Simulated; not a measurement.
# Charge state 0 of Te_O in ZrO2 (Pca2_1), part 2 of 2

One charge state (0) of a substitutional impurity in ZrO2 (Pca2_1), run in a cell of 96 host atoms with 1 O taken out and 1 Te put in.

Plane-wave PAW DFT, PBEsol and r2SCAN; relaxation and single points of a defect supercell.

So far: The structure; Relaxation, PBEsol.

## Step 3: Single point

Level of this step: plane-wave PAW DFT, PBEsol; single point of a neutral defect supercell on the structure relaxed with PBEsol; PAW set soft_1.

The relaxed structure is kept and the sampling changed to a 2×2×2 shifted mesh. This run also reports how far each state near the gap is spread.

The sampling is now a 2×2×2 shifted mesh.

q0.point/input.yaml

```yaml
crystal:
  checkpoint: "../q0.relax.run"
  host: checkpoint
basis:
  ecutwfc: 420
  xc_grid: 2
hamiltonian:
  xc: pbesol
  pseudopotentials: { kind: paw, paw: { folder: soft_1 }, xc_functional: pbe }
kpoints:
  mp_grid: { grid: [2, 2, 2], shift: [0.5, 0.5, 0.5] }
scf:
  occupations: { method: fermi_dirac, width: 0.01 }
  max_iter: 100
output:
  forces: true
  eigenvalues: true
  charged_corrections:
    epsilon: [5.41, 5.73, 5.43]
    static_epsilon: [22.67, 29.02, 27.41]
    defect_position: [0.268601, 0.730942, 0.500039]
  eigenstates: { localisation: true }
  populations: true
  band_densities: [{ bands: [v1, v1] }, { bands: [c1, c1] }]
  write_density: true
  write_potential: true
  volumetric_format: npy
  elf: true
checkpoint:
  read: "../q0.relax.run"
  write: "../q0.point.run"
  compress: false
  write_wavefunctions: false
  write_every: 100000
```

Launch:

```sh
> dft run input.yaml --threads 8 --pin off --max-ram 22609MiB --backend cpu --events-out ev --progress --plain --runs-dir out
```

Numbers of over 12 decimals in the logs are rounded to 6 here.

What it wrote:

```text
[...]
crystal.checkpoint: the structure is that of <dir>, a `relax` run, at its step 13: its result, under pbesol at a charge of 0 e; 96 atoms read, 0 with a starting moment; crystal.structure_sha256 for this input is
[...]
Crystal: 96 atoms, lattice volume = 1076.888 Å³
Basis set: ecut = 420 eV, 21045 PW (Γ), exchange–correlation on 144×160×144 points (8 copies of the dense FFT grid, shifted against one another)
Bands: 485, of which v1, the nominal top of the filled ones, is band 389 counted from 1 (388 counted from 0)
Symmetry: 1 space group operations
[...]
k-points: 4 of 8 (time reversal used)
[...]
Stability of the state it starts from, as read at its close in the unpolarized treatment: not read negative (Ritz values of 1 − χ₀K, real part plus size of imaginary part, from 1.1 to 1.8, by its mixing steps under no symmetry)
[...]
iter 1 solved again at ethr=5.15e-8 eV; its pass at ethr=3.10e-3 eV (dr2=4.00e-4 eV) is discarded
[...]
SCF iter   5: F=-174517.012308 eV  HF=-174517.012308 eV  |F-HF|=4.57e-8  |Δ(HF+E_count)|=   1.13e-7  Δρ=3.23e-6  dr2=9.61e-8  ethr=1.29e-11  ⟨swp⟩=10.2  Hψ=12261  notcnv=0
SCF 1 converged in 5 iterations: F = -174517.012308 eV  dr2 = 9.61e-8
[...]
SCF converged after 5 iterations
Free energy (F): -174517.012308 eV
[...]
Internal energy: -174517.012308 eV  (E = F + TS)
E sigma→0 (E₀):  -174517.012308 eV
Fermi energy:    13.944870 eV
[...]
--- Forces (eV/Å), atoms counted from 1 ---
  atom   1  Zr     0.00494439     0.01078678    -0.02031075
  atom   2  Zr     0.00132482     0.00310002    -0.00490094
  [... 1 atom left out ...]
  atom   4  Zr     0.00440518    -0.00895479    -0.01435656
  [... 4 atoms left out ...]
  atom   9  O      0.00244602    -0.00096165    -0.00253627
  [... 19 atoms left out ...]
  atom  29  Zr    -0.00904048     0.00092369    -0.01269693
  [... 2 atoms left out ...]
  atom  32  Zr     0.01382527    -0.00161017    -0.00248276
  atom  33  O      0.00878375     0.00100892     0.00530789
  [... 7 atoms left out ...]
  atom  41  O      0.00857933     0.00650824     0.00540303
  [... 1 atom left out ...]
  atom  43  O      0.00021948    -0.00132337     0.00304276
  [... 4 atoms left out ...]
  atom  48  Te    -0.01981540     0.00480334     0.00548607
  [... 42 atoms left out ...]
  atom  91  O      0.00668523     0.00717844     0.00201590
  [... 5 atoms left out ...]
  max |Σ_I F_I| component: 1.31e-4 eV/Å
--- Band table (eV) ---
[...]
[... further k-points left out ...]
--- Löwdin populations: 96 sites ---
  site symbol       q [e]
     0     Zr     10.6375
     1     Zr     10.5764
  [... 1 atom left out ...]
     3     Zr     10.8530
  [... 4 atoms left out ...]
     8      O      6.6630
  [... 19 atoms left out ...]
    28     Zr     10.8162
  [... 2 atoms left out ...]
    31     Zr     10.8085
    32      O      6.6804
  [... 7 atoms left out ...]
    40      O      6.6631
  [... 1 atom left out ...]
    42      O      6.6685
  [... 4 atoms left out ...]
    47     Te     15.7917
  [... 42 atoms left out ...]
    90      O      6.6370
  [... 5 atoms left out ...]
  spilling = 0.004169 (of n_electrons = 778.000000)
--- Band densities, each state counted as filled ---
  window                                       electrons  max residual (eV)  cut levels
  bands: [v1, v1]                               2.000000             2.4e-9           0
  bands: [c1, c1]                               2.000000             1.6e-4           0
```

Elapsed: 1.9 min, on 8 threads of Arm Neoverse V2, shared host; peak memory 8.6 GiB; 15 min of CPU time.

Under PBEsol at a 2×2×2 shifted mesh the largest force component on this structure is 0.02 eV/Å.

From eigenstates.tsv, first k-point; energies on the run's zero. The participation number counts the atoms that a state is spread over, of 96; bands count from 0.

```
spin  band  energy (eV)  occupation  participation  largest share on  share
both   383       11.192        2.00           29.1               O60   0.08
both   384       11.225        2.00           35.0               O11   0.06
both   385       11.271        2.00           32.2               O94   0.06
both   386       12.541        2.00            5.8              Te48   0.39
both   387       12.659        2.00            6.6              Te48   0.35
both   388       12.802        2.00            6.8              Te48   0.34
both   389       15.113        0.00           29.1              Zr27   0.11
both   390       15.245        0.00           43.4              Zr26   0.06
both   391       15.320        0.00           27.3               Zr7   0.12
both   392       15.386        0.00           40.8               Zr1   0.07
both   393       15.459        0.00           50.6              Zr30   0.05
```

Under PBEsol at the first k-point of a 2×2×2 shifted mesh, the highest filled state is spread over 7 of 96 atoms, and the lowest empty one, 2.31 eV above it, is spread over 29 of 96 atoms.

Löwdin populations of the atoms near the centre, and their excess over far atoms of the same element, which can also hold differences between inequivalent host sites (the log counts sites from 0):

```
atom  distance from the centre (Å)  electrons  excess
Te48                          0.72     15.792       -
 Zr1                          2.23     10.637   0.047
  O9                          2.48      6.663   0.006
 O41                          2.54      6.663   0.006
 O43                          2.62      6.669   0.011
Zr29                          2.64     10.816   0.225
 Zr4                          2.65     10.853   0.262
Zr32                          2.80     10.808   0.218
```

Smooth density of the highest filled band in the ac plane at fractional y = 0.731, through the centre, with atoms of O and Te within 0.45 Å of it.

Ten steps, logarithmic in the rise over the least value, from '0' (0.00 Å⁻³) to '9' (0.23 Å⁻³), each cell a mean:
```
000000256310000000000000000000
000000011100000000000000000000
000013332100000000000000000000
000125675200000000000000000000
000014884100000000000000000012
100013897310000000000000000123
001124786300001000000000000011
011101222210000000000000000000
011135677531000000000000000000
011257898611310000000000000000
132257988704531320110121211122
343146775257634774431254431134
122035552477635998741143221123
000013322567523657641010000111
000001101354301202321000000000
000000110111011000110000000000
000001243001210000000000000000
000001244100100000000011000000
000000144200001220000010000000
000000012100001210000000000000
000000001000000000000000000000
000000022210000000000000000000
000000035410000000000000000000
000000145200000000000000000000
```
Columns run along a (10.5 Å), rows up along c (10.1 Å). Atoms in or near the plane, at fractional coordinates: O at (0.25, 0.26), O at (0.00, 0.01), O at (0.27, 0.01), O at (0.23, 0.78), O at (0.48, 0.74), O at (0.00, 0.51), Te at (0.33, 0.54), O at (0.76, 0.25), O at (0.98, 0.26), O at (0.49, 0.99), O at (0.76, 0.00), O at (0.74, 0.75), O at (0.97, 0.76), O at (0.54, 0.47) and more.

Smooth density of the lowest empty band in the ac plane at fractional y = 0.731, through the centre, with atoms of O and Te within 0.45 Å of it.

Values in units of 1e-3 Å⁻³, 13 rows by 16 columns, each cell a mean:
```
0.4 0.1 0.6 1.2 1.3 0.3 1.2 1.1 1.7 0.6 1.5 0.5 1.6 0.4 0.5 1.0
0.1 0.1 0.1 0.1 0.2 3.2 8.0 2.9 1.1 2.9 4.0 0.7 0.2 0.8 1.2 0.6
0.6 0.1 0.5 3.1 4.4 1.0 2.1 1.0 1.2 2.3 1.2 2.6 1.9 0.7 0.3 1.2
0.7 0.3 0.7 2.6 0.8 0.5 0.5 1.8 0.9 1.3 0.9 2.6 5.5 1.3 0.3 1.3
0.2 0.4 0.6 0.7 0.7 2.0 1.5 0.3 0.7 1.3 3.6 0.6 0.3 0.4 0.5 0.4
0.3 0.2 0.3 0.5 1.6 1.1 0.9 0.1 0.6 0.5 1.8 0.5 0.2 0.2 0.3 0.3
0.7 0.1 0.4 2.7 3.9 2.7 0.6 0.1 1.1 1.0 0.2 0.2 0.8 0.2 0.2 0.2
0.1 0.2 0.3 2.3 4.5 4.1 3.2 1.0 0.3 0.5 0.5 0.2 0.1 0.3 0.9 0.2
0.1 0.3 0.5 0.5 1.4 2.4 9.2 5.1 0.3 0.2 0.4 0.1 0.1 0.3 0.8 0.2
0.7 0.2 0.5 3.8 8.0 1.1 1.3 0.9 0.6 0.2 0.1 0.4 0.9 0.2 0.2 0.4
0.4 0.8 3.3 4.0 1.8 0.5 0.8 0.4 1.5 0.8 0.6 0.2 0.3 0.2 0.2 0.3
0.7 0.9 2.7 0.6 0.5 0.5 1.2 0.3 0.1 1.8 3.4 0.6 0.1 0.3 0.4 0.2
1.2 0.4 0.9 1.2 4.6 0.6 0.8 0.3 0.5 0.3 0.5 0.3 1.5 0.4 0.6 0.9
```
Columns run along a (10.5 Å), rows up along c (10.1 Å). Atoms in or near the plane, at fractional coordinates: O at (0.25, 0.26), O at (0.00, 0.01), O at (0.27, 0.01), O at (0.23, 0.78), O at (0.48, 0.74), O at (0.00, 0.51), Te at (0.33, 0.54), O at (0.76, 0.25), O at (0.98, 0.26), O at (0.49, 0.99), O at (0.76, 0.00), O at (0.74, 0.75), O at (0.97, 0.76), O at (0.54, 0.47) and more.

Electrostatic potential energy in the ac plane at fractional y = 0.731, through the centre, with atoms of O and Te within 0.45 Å of it. With pseudopotentials it is smooth inside the atoms' cores, unlike the true potential.

Ten even steps from '_' (-25 eV) to '@' (15 eV), each cell a mean:
```
--==%%@@@@@@##::..==%%@@@@%%==..::%%@@@@@@**..__::%%%%@@@@**
@@@@@@@@@@@@@@@@%%%%%%##**##%%##%%@@@@@@@@@@##**%%%%####%%@@
@@@@@@@@@@@@@@@@@@%%**====**%%@@@@@@@@@@@@@@@@@@@@%%####%%@@
@@@@@@@@@@@@##**%%%%**====**%%@@@@@@@@@@@@@@@@@@@@%%%%%%%%%%
--%%@@@@@@**..__::%%%%####%%####%%@@@@@@@@++::==%%@@@@%%++::
__**@@@@@@++____..%%@@@@@@##--..==@@@@@@##______**@@@@%%--__
==%%%%%%@@%%++==##@@@@@@@@%%--..==@@@@@@##..__::##@@@@@@**--
@@%%####%%@@@@@@@@@@@@@@@@@@%%%%%%%%####%%%%##%%@@@@@@@@@@@@
@@%%####%%@@@@%%**++**%%@@@@@@@@@@##**++##%%@@@@@@@@%%@@@@@@
@@%%%%%%%%@@%%==..::::==%%@@@@@@@@##****##%%@@@@@@@@@@@@@@@@
--==##@@@@@@##::--%%==::##@@@@@@%%%%%%%%%%%%++--==%%@@@@@@##
__..++@@@@@@%%--::++----##@@@@==..::##@@@@##..____++@@@@@@++
--==%%@@@@@@@@##--::--**@@@@##..____++@@@@%%::__..**@@@@@@##
@@@@@@@@@@@@@@@@%%%%%%@@@@@@%%==..::##@@@@@@%%####%%######%%
@@@@@@@@@@@@@@@@@@@@@@%%%%%%%%@@%%@@@@@@@@@@@@@@@@##++==**%%
@@@@@@@@@@@@@@@@@@@@@@%%####%%@@@@@@@@@@@@@@@@@@@@%%**++**%%
==##@@@@@@@@**::::##@@%%####%%%%@@@@@@@@@@##====##@@%%%%%%**
..--%%@@@@%%::____--@@@@%%%%++--++@@@@@@@@::____--@@@@@@%%--
--**%%%%%%%%==....++@@@@@@%%==..--%%@@@@%%--____==@@@@@@@@++
@@@@%%##**##%%%%%%@@@@@@@@@@%%**##%%####%%%%****%%@@@@@@@@@@
@@%%##++++##%%@@@@@@@@@@@@@@@@@@%%**====**%%@@@@@@@@@@@@@@@@
@@%%##****##%%@@%%@@@@@@@@@@@@@@%%**----++%%@@@@@@@@@@@@@@@@
--==##%%%%%%##::..==%%@@@@@@@@%%%%##****####++==**@@@@@@@@**
__..**@@@@@@++____..##@@@@@@++::--%%%%%%%%++____..%%@@@@%%--
```
Columns run along a (10.5 Å; values clipped at the 3rd and 97th percentile), rows up along c (10.1 Å). Atoms in or near the plane, at fractional coordinates: O at (0.25, 0.26), O at (0.00, 0.01), O at (0.27, 0.01), O at (0.23, 0.78), O at (0.48, 0.74), O at (0.00, 0.51), Te at (0.33, 0.54), O at (0.76, 0.25), O at (0.98, 0.26), O at (0.49, 0.99), O at (0.76, 0.00), O at (0.74, 0.75), O at (0.97, 0.76), O at (0.54, 0.47) and more.

## Step 4: Single point on the relaxed structure, r2SCAN

r2SCAN on the same structure is run to see how far the result rests on the functional, though not on the errors that semilocal functionals share; the sampling changes too, to one point at (¼, ¼, ¼), so differences hold both changes.

The sampling is now one point at (¼, ¼, ¼).

q0.r2scan/input.yaml

```yaml
crystal:
  checkpoint: "../q0.relax.run"
  host: checkpoint
basis:
  ecutwfc: 500
  xc_grid: 2
hamiltonian:
  xc: r2scan
  pseudopotentials: { kind: paw, paw: { folder: soft_1 } }
kpoints:
  mp_grid: { grid: [1, 1, 1], shift: [0.25, 0.25, 0.25] }
scf:
  occupations: { method: fermi_dirac, width: 0.01 }
  max_iter: 100
output:
  forces: true
  eigenvalues: true
  charged_corrections:
    epsilon: [5.41, 5.73, 5.43]
    static_epsilon: [22.67, 29.02, 27.41]
    defect_position: [0.268601, 0.730942, 0.500039]
checkpoint:
  write: "../q0.r2scan.run"
  compress: false
  write_wavefunctions: false
  write_every: 100000
```

What it wrote:

```text
[...]
Crystal: 96 atoms, lattice volume = 1076.888 Å³
Basis set: ecut = 500 eV, 27347 PW (Γ), exchange–correlation on 160×180×150 points (8 copies of the dense FFT grid, shifted against one another)
Bands: 485, of which v1, the nominal top of the filled ones, is band 389 counted from 1 (388 counted from 0)
Symmetry: 1 space group operations
[...]
k-points: 1
[...]
SCF iter   1: F=—  HF=-177236.427851 eV  |F-HF|=—  |Δ(HF+E_count)|=         —  Δρ=6.42e-2  dr2=5.24e1  dr2_τ=8.68e0  ethr=3.10e-3  ⟨swp⟩=7.0  Hψ=1668  notcnv=0  defer=73
[...]
SCF iter   3: F=—  HF=-177239.868803 eV  |F-HF|=—  |Δ(HF+E_count)|=    2.40e0  Δρ=1.35e-2  dr2=2.20e0  dr2_τ=2.09e-1  ethr=1.49e-3  ⟨swp⟩=3.0  Hψ=719  notcnv=0  defer=56
[...]
Internal energy: -177239.849197 eV  (E = F + TS)
E sigma→0 (E₀):  -177239.849197 eV
Fermi energy:    14.102635 eV
[...]
--- Forces (eV/Å), atoms counted from 1 ---
  atom   1  Zr    -0.01332157     0.02489166     0.03889585
  atom   2  Zr    -0.05225995     0.05113570     0.01967719
  [... 1 atom left out ...]
  atom   4  Zr    -0.10063030     0.00281630     0.11048161
  [... 4 atoms left out ...]
  atom   9  O     -0.00495541    -0.01528255    -0.09890284
  [... 19 atoms left out ...]
  atom  29  Zr     0.12677191     0.01459147    -0.02013257
  [... 2 atoms left out ...]
  atom  32  Zr     0.01382475    -0.11300822    -0.13436013
  atom  33  O     -0.04259775     0.03068159     0.05149047
  [... 7 atoms left out ...]
  atom  41  O     -0.05100019     0.08365777     0.03029199
  [... 1 atom left out ...]
  atom  43  O     -0.02191453     0.02786115    -0.03433159
  [... 4 atoms left out ...]
  atom  48  Te    -0.04898844     0.05459347    -0.06355155
  [... 42 atoms left out ...]
  atom  91  O      0.08047237     0.06764263    -0.01176394
  [... 5 atoms left out ...]
  max |Σ_I F_I| component: 7.64e-3 eV/Å
--- Band table (eV) ---
[...]
[key lines of the parts left out:]
SCF converged after 11 iterations
Free energy (F): -177239.849197 eV
```

It took 45 s on 8 threads; peak memory 3.7 GiB.

Under r2SCAN at one point at (¼, ¼, ¼) the largest force component on this structure is 0.13 eV/Å, so it isn't at rest in these settings. Filled and empty levels lie 2.72 eV apart, against 2.31 eV under PBEsol at the same k-points.

From the caveats of place-levels on the PBEsol run of this state at a 2×2×2 shifted mesh, each cut to its opening words:

- charge 0: its displacements don't fall off away from the defect: farther atoms stand 0.098 Å off the host's places

## Step 5: Summary of results

- charge: 0
- total moment: none, the run has no spin polarisation
- energy gained in the first finished relaxation of this state as set up: 12.18 eV, from the randomly displaced start
- largest displacement from the ideal sites (PBEsol): 0.84 Å
- neighbours of Te48 (PBEsol): O 2.55, Zr 2.60, Zr 2.62, O 2.64, Zr 2.72, O 2.78, O 2.82 Å
- move of Te48 off its site: 0.72 Å
- highest filled state at the first k-point: spread over 7 of 96 atoms
- lowest empty state at the first k-point: 2.31 eV above it, spread over 29 of 96 atoms

**Reading.** At charge 0 the cell relaxes by 12.18 eV from its start (a figure that depends in part on that start) in its first finished relaxation; after the last one (PBEsol) atoms stand up to 0.84 Å from the ideal sites; at the first k-point the highest filled state is spread over 7 of 96 atoms and the lowest empty one lies 2.31 eV above it. place-levels (PBEsol) holds charge 0 at 0 μB, and puts (+1/0) at 1.78 eV and (0/−1) at 3.57 eV above the valence top, with a gap of 3.86 eV. The energy fell by 12.176 eV from the randomly displaced start; against the sites as typed, O93 ends farthest off, by 0.84 Å, once the mean shift is taken out. Te48 ends 0.72 Å from where it was put, so the defect's name tells the start alone. Limits: PBEsol makes the gap too small and tends to spread out bound carriers; spin–orbit coupling, which can matter with heavy atoms, is left out.

[Logs are printed without paths, hosts, clocks, repeated set-up lines and the standing remarks that a program may print on its own settings, such as how far it seeks lower states.]

[Hosts, paths, dates, database ids (printed as entryN), source tags and the programs' standing remarks are cut or masked in the printed files.]

[A defect's name tells the site on which it was built; relaxed atoms can leave that site.]

[For some hosts the program warned that the k-mesh of the response run may be too coarse for force constants and the static dielectric constant; such warnings are not shown here.]
